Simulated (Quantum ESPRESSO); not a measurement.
# Monolayer H-MoS2: surface electronic structure

How far below the vacuum do the levels of monolayer H-MoS2 lie, and where along the normal do they sit?

From the literature, measured:
- Band energy, valence band maximum at K above that at Gamma: 0.16 eV (scanning tunnelling spectroscopy; monolayer grown on HOPG; 77 K; Difference of STS thresholds assigned to K and Gamma; monolayer on graphite). “Determination of band alignment in the single-layer MoS2/WSe2 heterojunction”, 2015, pmc:4518320.
- Spin–orbit splitting, valence band splitting at K: 144 meV (ARPES, EDC fit, hv=31 eV; MBE-grown epitaxial monolayer islands on graphene/Ir(111); 20 K; From a fit to the energy distribution curve at K; supported on graphene/Ir(111)). “Narrow photoluminescence peak of epitaxial MoS2 on graphene/Ir(111)”, 2018, arxiv:1809.01886.
- Band energy, apparent valence band maximum below Fermi level: 0.29 eV (valence band photoemission, 60 eV, leading-edge extrapolation; CVD monolayer transferred onto Cu(111) foil, as prepared; 300 K; Apparent valence band maximum from a least-squares edge fit; depends on doping and the Cu substrate). “Unraveling High‐Yield Phase‐Transition Dynamics in Transition Metal Dichalcogenides on Metallic Substrates”, 2019, pmc:6446595.

Calculated with Quantum ESPRESSO 7.5; DFT, PBE, plane waves, ultrasoft GBRV pseudopotentials, scalar-relativistic, in the first sound run; inputs show where later runs differ.

Most raw output is cut from this account.

### Step 1. Starting point

Symmetry: R3m, No. 160, trigonal system. Conventional cell: a = 3.160 Å, b = 3.160 Å, c = 18.450 Å, α = 90.00°, β = 90.00°, γ = 120.00°. Mo has 6 S at 2.39 Å nearest. S has 3 Mo at 2.39 Å nearest. Nearest to S lie 3 Mo at 2.39 Å. Farther neighbours and most contacts between anions are not listed.

### Step 2. The crystal that the slab is cut from: self-consistent run

The crystal itself, as given and without relaxation, is the reference for what the surface changes.

The input, scf.in:

```
&control
  calculation = 'scf'
  prefix = 'pes'
  outdir = './tmp'
  pseudo_dir = './pp'
  tprnfor = .true.
  tstress = .true.
/
&system
  ibrav = 0
  nat = 3
  ntyp = 2
  ecutwfc = 40.0
  ecutrho = 200.0
  occupations = 'smearing'
  nbnd = 25
  smearing = 'fd'
  degauss = 0.00147
/
&electrons
  conv_thr = 3e-09
  mixing_beta = 0.5
  electron_maxstep = 120
/
ATOMIC_SPECIES
Mo 95.9500 mo_pbe_v1.uspp.F.UPF
S 32.0600 s_pbe_v1.4.uspp.F.UPF
CELL_PARAMETERS angstrom
 1.580000000 0.912213425 6.150000000
 -1.580000000 0.912213425 6.150000000
 0.000000000 -1.824426851 6.150000000
ATOMIC_POSITIONS crystal
Mo 0.000000000 0.000000000 0.000000000
S 0.417000000 0.417000000 0.417000000
S 0.250000000 0.250000000 0.250000000
K_POINTS automatic
10 10 10 0 0 0
```

Command:

```console
OMP_NUM_THREADS=1 mpirun -n 8 pw.x -nk 8 -in scf.in > scf.out
```

Run time: 65 s. Hardware: 8 MPI ranks of Arm Neoverse N1, shared host; 8.6 min of CPU time.

This step gave:

```yaml
free_energy: -2554.1601 eV
fermi_energy: 11.65 eV
pressure: 5.059 GPa
gap_on_the_k_mesh: 0.9561 eV
```

At this level the gap is 0.96 eV on the k-mesh of the self-consistent run, which can miss the band edges.

### Step 3. The crystal that the slab is cut from: levels for the DOS

The levels for the density of states are solved on the fixed potential, without another SCF cycle.

nscf.in, as its differences from scf.in of step 2:

```diff
@@ -1,3 +1,3 @@
 &control
-  calculation = 'scf'
+  calculation = 'nscf'
   prefix = 'pes'
@@ -5,4 +5,3 @@
   pseudo_dir = './pp'
-  tprnfor = .true.
-  tstress = .true.
+  verbosity = 'high'
 /
@@ -23,2 +22,3 @@
   electron_maxstep = 120
+  diago_full_acc = .true.
 /
@@ -36,2 +36,2 @@
 K_POINTS automatic
-10 10 10 0 0 0
+12 12 12 0 0 0
```

Command:

```console
OMP_NUM_THREADS=1 mpirun -n 8 pw.x -nk 8 -in nscf.in > nscf.out
```

It took 95 s on 8 MPI ranks.

### Step 4. Projected DOS and spectra

projwfc.x splits the states by atom and shell, which the spectra need, since each shell has its own cross section.

The input, projwfc.in:

```
&projwfc
  prefix = 'pes'
  outdir = './tmp'
  filpdos = 'pes'
  ngauss = 0
  degauss = 0.00735
  DeltaE = 0.05
  Emin = -18.35
  Emax = 23.65
/
```

Command:

```console
OMP_NUM_THREADS=1 mpirun -n 8 projwfc.x -nk 8 -in projwfc.in > projwfc.out
```

Wall time 2.6 s (8 MPI ranks); 21 s of CPU time.

This step gave:

| Property | Result |
| --- | --- |
| zero of energy | valence-band maximum |
| gap from the DOS mesh | 0.924 eV |
| share of occupied states in no projected shell | 0.0074 of the occupied states in the window |

Maxima picked by a test of local sharpness, so broad peaks and shoulders can be missing; peaks within 0.45 eV of a curve's cut are left out. Valence peaks, by row:

```
photon energy (eV)  binding energy (eV)  height (% of the maximum within 13 eV)  main shell  its share (%)
              21.2                 6.03                                   55.56       Mo 4d          74.32
              21.2                 4.63                                   63.24       Mo 4d          73.12
              21.2                 3.98                                   82.85       Mo 4d          77.18
              21.2                 3.38                                   53.84       Mo 4d           80.5
              21.2                 2.73                                   65.35       Mo 4d           72.6
              21.2                 2.63                                   65.41       Mo 4d          70.13
              21.2                 1.53                                     100       Mo 4d          88.94
               150                13.03                                   56.88        S 3s          85.14
               150                 6.03                                   71.86        S 3p          69.34
               150                 4.63                                   88.93        S 3p          66.73
               150                 3.98                                     100        S 3p          66.04
               150                 2.48                                   97.03        S 3p          75.83
               150                 1.53                                   83.84       Mo 4d          51.72
              1487                13.03                                   98.31        S 3s          85.03
              1487                 6.03                                   63.12       Mo 4d          58.13
              1487                 4.63                                   80.89       Mo 4d          50.77
              1487                 3.98                                   91.97       Mo 4d          61.75
              1487                 2.58                                   77.32       Mo 4d          51.79
              1487                 1.53                                     100       Mo 4d          78.97
              5950                13.03                                   100.7        S 3s           92.9
              5950                 6.03                                   25.42       Mo 4d          47.81
              5950                 4.63                                   38.87       Mo 4d          34.99
              5950                 3.98                                   35.62       Mo 4d           52.8
              5950                 2.53                                   30.65       Mo 4d          42.11
              5950                 1.53                                   36.46       Mo 4d          71.73
```

The spectra weight each projected shell by its atomic cross section (Dirac–Hartree–Slater) and angular factor, for unpolarised light with the analyser at 45° from the beam. Broadening, on top of any smearing of the DOS itself: a Gaussian of 0.2 eV and a Lorentzian of 0.05 eV plus 0.05 times the binding energy (full widths). Curves are cut 10 eV under the photon energy, above any shell that the free atom's threshold puts out of reach, or at the lower edge of the window: 11.2 eV at 21.2 eV, 16.8 eV at 150 eV, 16.8 eV at 1486.7 eV and 16.8 eV at 5950 eV. Dipole terms alone, which is rough above 3 keV; no background, satellites or final-state effects.

How the area divides among the shells (%):

```
shell  21.2 eV  150 eV  1486.7 eV  5950 eV
Mo 5s      0.0     0.3        0.9      3.4
Mo 5p      0.1     0.3        0.9      2.0
Mo 4d     77.0    27.0       45.9     25.7
 S 3s      0.0    18.1       29.2     55.3
 S 3p     22.9    54.3       23.0     13.6
```

Cross sections used, in Mb an electron:

```
shell  21.2 eV  150 eV  1486.7 eV  5950 eV
Mo 5s    0.022  0.0084     2.2e-4   1.5e-5
Mo 5p    0.086  0.0020     7.5e-5   2.8e-6
Mo 4d      5.0   0.047     8.4e-4   8.0e-6
 S 3s        -   0.067     9.8e-4   3.4e-5
 S 3p      1.1   0.071     2.5e-4   2.5e-6
```

### Step 5. Relaxation

System of this step: MoS2. The cell holds 3 atoms: 2 S and 1 Mo. Cell: a = 3.160 Å, b = 3.160 Å, c = 18.081 Å, α = 90.0°, β = 90.0°, γ = 120.0°. It derives from MoS2. How the cell was made: sheets cut from a layered crystal; 1 sheet. Regions: L1, 1 atom (1 S); L2, 1 atom (1 Mo); L3, 1 atom (1 S). Vacuum lies along c.

Levels and vacuum steps follow bond lengths, so the atoms are relaxed first. A dispersion term is on.

The input, relax.in:

```
&control
  calculation = 'vc-relax'
  prefix = 'pes'
  outdir = './tmp'
  pseudo_dir = './pp'
  tprnfor = .true.
  nstep = 45
  forc_conv_thr = 0.00117
/
&system
  ibrav = 0
  nat = 3
  ntyp = 2
  ecutwfc = 40.0
  ecutrho = 200.0
  occupations = 'smearing'
  nbnd = 21
  smearing = 'fd'
  degauss = 0.00147
  vdw_corr = 'dft-d3'
  dftd3_version = 4
/
&electrons
  conv_thr = 3e-09
  mixing_beta = 0.3
  electron_maxstep = 120
  mixing_mode = 'local-TF'
/
&ions
/
&cell
  cell_dofree = '2Dxy'
/
ATOMIC_SPECIES
S 32.0600 s_pbe_v1.4.uspp.F.UPF
Mo 95.9500 mo_pbe_v1.uspp.F.UPF
CELL_PARAMETERS angstrom
 3.160000000 0.000000000 0.000000000
 -1.580000000 2.736640276 0.000000000
 0.000000000 0.000000000 18.081150000
ATOMIC_POSITIONS crystal
S 0.000000000 0.000000000 0.585203375
Mo 0.666666667 0.333333333 0.499829933
S 0.000000000 0.000000000 0.414796625
K_POINTS automatic
12 12 1 0 0 0
```

Command:

```console
OMP_NUM_THREADS=1 mpirun -n 8 pw.x -nk 8 -in relax.in > relax.out
```

Wall time 2.1 min (8 MPI ranks).

The steps of the relaxation:

```
step  energy less that of the first step (eV)  largest force (eV/Å)  volume (Å³)
   1                                   0.0000                0.5106       156.36
   2                                  -0.0071                0.2606       156.51
   3                                  -0.0105                0.0390       156.55
   4                                  -0.0108                0.0044       156.41
   5                                  -0.0110                0.0147       156.19
   6                                  -0.0113                0.0189       155.85
   7                                  -0.0113                0.0086       155.63
   8                                  -0.0111                0.0086       155.63
```

```
cell as run  before  after  change
      a (Å)   3.160  3.153  -0.2 %
      b (Å)   3.160  3.153  -0.2 %
```

The atoms that moved most (Å, along periodic axes as changes of fractional coordinates times the final cell, across vacuum about the mean position):

```
atom     dx     dy      dz  length
  S3  0.000  0.000  -0.027   0.027
  S1  0.000  0.000   0.025   0.025
```

The relaxed structure:

```
CELL_PARAMETERS angstrom
3.15260 0.00000 0.00000
-1.57630 2.73023 0.00000
0.00000 0.00000 18.08115
ATOMIC_POSITIONS crystal
S 0.00000 0.00000 0.58661
Mo 0.66667 0.33333 0.49994
S 0.00000 0.00000 0.41328
```

Numbers from this step:

```
free energy       : -2555.1574 eV
Fermi energy      : 0.2451 eV
pressure          : -0.03 GPa
gap on the k-mesh : 1.782 eV
```

The relaxation ends with a largest force of 0.0086 eV/Å.

### Step 6. Self-consistent run

The self-consistent run comes first.

The input, scf.in:

```
&control
  calculation = 'scf'
  prefix = 'pes'
  outdir = './tmp'
  pseudo_dir = './pp'
  tprnfor = .true.
/
&system
  ibrav = 0
  nat = 3
  ntyp = 2
  ecutwfc = 40.0
  ecutrho = 200.0
  occupations = 'smearing'
  nbnd = 21
  smearing = 'fd'
  degauss = 0.00147
/
&electrons
  conv_thr = 3e-09
  mixing_beta = 0.3
  electron_maxstep = 120
  mixing_mode = 'local-TF'
/
ATOMIC_SPECIES
S 32.0600 s_pbe_v1.4.uspp.F.UPF
Mo 95.9500 mo_pbe_v1.uspp.F.UPF
CELL_PARAMETERS angstrom
 3.152601260 0.000000000 0.000000000
 -1.576300630 2.730232780 0.000000000
 0.000000000 0.000000000 18.081150000
ATOMIC_POSITIONS crystal
S 0.000000000 0.000000000 0.586607180
Mo 0.666666670 0.333333330 0.499942170
S 0.000000000 0.000000000 0.413280580
K_POINTS automatic
12 12 1 0 0 0
```

Command:

```console
OMP_NUM_THREADS=1 mpirun -n 8 pw.x -nk 8 -in scf.in > scf.out
```

It took 24 s on 8 MPI ranks.

This step gave:

| Quantity | Value |
| --- | --- |
| free energy | -2554.2117 eV |

### Step 7. Planar potential and vacuum level

pp.x writes the bare plus Hartree potential and average.x takes its planar mean, whose flat part in the vacuum is the vacuum level.

The input, pp.in:

```
&inputpp
  prefix = 'pes'
  outdir = './tmp'
  filplot = 'v.dat'
  plot_num = 11
/
```

The input, average.in:

```
1
v.dat
1.0
400
3
3.779
```

Command:

```console
OMP_NUM_THREADS=1 pp.x -in pp.in > pp.out
OMP_NUM_THREADS=1 average.x < average.in > average.out
```

The job ended after 2.4 s (1 MPI rank).

Numbers from this step:

* ionisation potential, upper face: 5.921 eV
* upper vacuum level less the lowest empty level (Kohn–Sham affinity): 4.139 eV
* ionisation potential, lower face: 5.921 eV

From the valence-band maximum. The planar mean, electrostatic potential by z:

z (Å), planar mean, electrostatic potential (eV) and a bar from the least value:
```
        0        5.9 ##############################
        1        5.9 ##############################
        2        5.9 ##############################
        3        5.9 ##############################
        4        5.9 ##############################
        5        5.9 ##############################
        6        5.4 ##############################
        7       -5.0 ####################
        8       -7.0 ##################
        9      -27.5 
       10       -6.1 ###################
       11       -7.2 ##################
       12        5.3 #############################
       13        5.9 ##############################
       14        5.9 ##############################
       15        5.9 ##############################
       16        5.9 ##############################
       17        5.9 ##############################
       18        5.9 ##############################
```

(Continued in part 2 of 3.)

[Logs are printed without paths, hosts, clocks, repeated set-up lines and the standing remarks that a program may print on its own settings, such as how far it seeks lower states.]

[Hosts, paths, dates, database ids (printed as entryN), source tags and the programs' standing remarks are cut or masked in the printed files.]

[Maps of the electrostatic potential energy from the unnamed code leave out the sawtooth potential of an applied field or a dipole correction, so their vacuum need not be flat; work functions include it.]
